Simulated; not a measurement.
# From J_ij to an ordering temperature, by hand: CsV2O5

The couplings of CsV2O5 come from one DFT run. What ordering temperature do they give in mean field, and can the program's values be reproduced by hand?

Method: PBEsol with U = 1.92 eV on V d; plane-wave spin-polarised DFT, collinear, default PAW files, exchange couplings from one run's states.

In doubt: couplings from runs with rigid moments are approximate, which bears on exchange couplings and what follows from them.

### Step 1. Set-up

It takes space group P6mm (No. 183, hexagonal). The conventional cell has a = 5.890 Å, b = 5.890 Å, c = 5.626 Å, α = 90.00°, β = 90.00°, γ = 120.00°. Cs has 12 O at 3.61 to 3.62 Å nearest. Nearest to V lie 4 O at 1.65 to 1.82 Å. Nearest to O lie 2 V at 1.82 Å and 2 Cs at 3.61 Å. Nearest to O lie 1 V at 1.65 Å and 3 Cs at 3.62 Å. Farther neighbours and most contacts between anions are not listed.

### Step 2. What the run gave

input.yaml

```yaml
crystal:
  lattice:
    - [5.8897702414, 0.0, 0.0]
    - [-2.9448851207, 5.1006906515, 0.0]
    - [0.0, 0.0, 5.626428]
  atoms:
    - { symbol: Cs, position: [0.0, 0.0, 0.886329] }
    - { symbol: V, position: [0.33333333, 0.66666667, 0.400748], spin: 0.4 }
    - { symbol: V, position: [0.66666667, 0.33333333, 0.400748], spin: 0.4 }
    - { symbol: O, position: [0.5, 0.0, 0.514915] }
    - { symbol: O, position: [0.0, 0.5, 0.514915] }
    - { symbol: O, position: [0.33333333, 0.66666667, 0.107436] }
    - { symbol: O, position: [0.66666667, 0.33333333, 0.107436] }
    - { symbol: O, position: [0.5, 0.5, 0.514915] }
magnetization:
  spin_polarized: true
kpoints:
  mp_grid: { grid: [6, 6, 4] }
  band_path:
    path:
      - [0.0, 0.0, 0.0]
      - [0.5, 0.0, 0.0]
      - [0.3333333333, 0.3333333333, 0.0]
      - [0.0, 0.0, 0.0]
      - [0.0, 0.0, 0.5]
      - [0.5, 0.0, 0.5]
      - [0.3333333333, 0.3333333333, 0.5]
    npoints: 11
hamiltonian:
  xc: pbesol
  hubbard:
    sites: [{ species: V, l: d, u_eff: 1.92, starting_ns: occupation_matrices }]
    projectors: ortho-atomic
scf:
  occupations: { method: fermi_dirac, width: 0.02 }
  lower_state_search: "off"
output:
  write_bands: true
  eigenstates:
    nscf_kmesh: { grid: [6, 6, 6] }
    top_band: c49
    exchange_couplings: { magnetic: [{ species: V }] }
checkpoint:
  read: ground.run
```

On the command line:

```console
> dft run input.yaml --threads 4 --pin off --max-ram 8192MiB --backend cpu --events-out ev --progress --plain --runs-dir out
```

Numbers of over 12 decimals in the logs are rounded to 6 here.

What it wrote:

```text
[...]
k-point 0 ↑: bands = [... 29 lower, 1.4080, 1.4080, 1.6117, 5.0022, 5.0022, 5.7575, 5.7575, 5.9893, ... 4 higher]
  k-point 1 ↑: bands = [... 29 lower, 1.4009, 1.4009, 1.6122, 4.9839, 4.9839, 5.7734, 5.7734, 5.9753, ... 4 higher]
  k-point 2 ↑: bands = [... 29 lower, 1.3943, 1.3943, 1.6130, 4.9644, 4.9644, 5.7895, 5.7895, 5.9616, ... 4 higher]
  k-point 20 ↓: bands = [... 29 lower, 1.3947, 1.4640, 1.5142, 5.4617, 6.2281, 6.3320, 6.3320, 7.2470, ... 4 higher]
Occupation matrices written to <dir>
[key lines of the parts left out:]
SCF converged after 14 iterations
Magnetization: 1.0000 μB (33.0000 up, 32.0000 down)
Free energy (F): -14162.338816 eV
Fermi energy:    4.930149 eV
```

Wall time 4.8 min (4 threads of Arm Neoverse V2, shared host); peak memory 2.5 GiB; 19 min of CPU time.

This run about the ferromagnetic state, at constrained moments, gave the couplings below. The convention is E = −Σ J_ij e_i·e_j over ordered pairs of unit vectors, so every pair counts twice and J > 0 favours parallel moments. The V atoms that carry the moments see the same couplings, so one of them stands for all; s is +1 for neighbours whose moment is parallel in this state and −1 for opposed ones.

```csv
distance (Å),neighbours z,s,J (meV)
3.40,3,+1,19.6
5.63,2,+1,-0.00836
5.89,6,+1,0.451
6.57,6,+1,-0.00066
6.80,3,+1,0.667
8.15,12,+1,0.00269
8.83,6,+1,0.00221
9.00,6,+1,-0.543
```

Shells beyond 9.00 Å are left out: from this cut on the running sum stays, over the next shells, within 2.5 % of the sum out to 11.8 Å, so closeness to the program's value is partly built in; the exercise shows the formula.

### Step 3. The molecular field

In mean field each spin sees h = 2 J₀ m along its own direction, with J₀ = Σ z s J (the 2 comes from counting each pair twice). For classical unit spins m = coth x − 1/x with x = h/k_BT, which is x/3 for small x, so order sets in at k_BT = 2 J₀/3.

| distance (Å) | z × s × J | term (meV) | running J₀ (meV) | 2 J₀/3k_B (K) |
| --- | --- | --- | --- | --- |
| 3.40 | 3 × (+1) × (19.6) | 58.8 | 58.8 | 455 |
| 5.63 | 2 × (+1) × (-0.00836) | -0.0167 | 58.8 | 455 |
| 5.89 | 6 × (+1) × (0.451) | 2.71 | 61.5 | 476 |
| 6.57 | 6 × (+1) × (-0.00066) | -0.00396 | 61.5 | 476 |
| 6.80 | 3 × (+1) × (0.667) | 2.00 | 63.5 | 491 |
| 8.15 | 12 × (+1) × (0.00269) | 0.0323 | 63.5 | 491 |
| 8.83 | 6 × (+1) × (0.00221) | 0.0133 | 63.5 | 492 |
| 9.00 | 6 × (+1) × (-0.543) | -3.26 | 60.3 | 466 |

With k_B = 0.08617 meV/K: T = 2 × 60.27 / (3 × 0.08617) = 466 K. The program, summing all shells, gives 464 K.

### Step 4. A check against total energies

The energy of a collinear order is −Σ z s J a spin, with the signs s of that order. Summed by program over every pair out to 11.8 Å, against the free energies of self-consistent runs at a smearing of 0.02 eV (meV a magnetic atom, above «ferro ++»; q in fractions of the reciprocal vectors of the smallest cell):

| typed order | from the couplings | self-consistent | largest moment (μB) |
| --- | --- | --- | --- |
| antiferro q=(0,0,1/2) +−+− | 0.0254 | 0.0224 | 0.41 |
| antiferro q=(0,1/2,1/2) +−+− | 43.7 | 30.4 | 0.34 |
| antiferro q=(0,1/2,0) +−+− | 43.8 | 30.5 | 0.34 |
| antiferro q=(0,1/2,0) +−−+ | 76.8 | 37.6 | 0.29 |

### Step 5. Results

* J₀ from the table: 60.3 meV
* mean-field temperature by hand: 466 K
* mean-field temperature of the program: 464 K

What this shows: The table gives J₀ = 60.3 meV and a mean-field temperature of 466 K, 0.53 % from the program's value. Summed by distance, the neighbours at 3.40 Å support the order most, with 58.8 meV. The negative terms, 3 of 8, work against the order and lower J₀ by 3.28 meV together. The couplings miss the energies of the other orders by up to 104 %; leaving out the last 1 Å of pairs moves the sums by up to 0.0128 meV. Mean field leaves out fluctuations and overshoots; the program gave no Tyablikov temperature for this state.

What this leaves open: In sibling runs with other settings (the kind of rotation and the Hubbard U; 1 of 4 at rigid moments) the mean-field temperature, where this order stays the lowest by its couplings, runs from 388 to 478 K; it is not, or not firmly, in 1 (U = 0). This exercise is set only for crystals whose listed pairs give the program's mean-field value within 4 %, so that agreement is no test of the method. Temperatures are for classical spins of fixed length. Moments collapsed or turned in other starts, so a Heisenberg model is a rough guide here. The cell is a computed entry of a database, at its computed volume; whether it is the phase that this substance takes at low temperature was not checked, so the results belong to this structure alone. Left out of this account: 3 Monte Carlo runs that failed a check (kept pairs that miss the full mean field or do not join the spins in all directions, a cold end out of equilibrium, or a doubtful anisotropy). The program's own search for lower states was off in the run that this rests on.

[Logs and program files are shortened in this print: banners, set-up blocks, solver, clock and traceback lines can be left out without a mark of their own.]

[Logs are printed without paths, hosts, clocks, repeated set-up lines and the standing remarks that a program may print on its own settings, such as how far it seeks lower states.]

[Hosts, paths, dates, database ids (printed as entryN), source tags and the programs' standing remarks are cut or masked in the printed files.]

[Where a cell is said to come from a database of computed structures, the database is the Materials Project.]
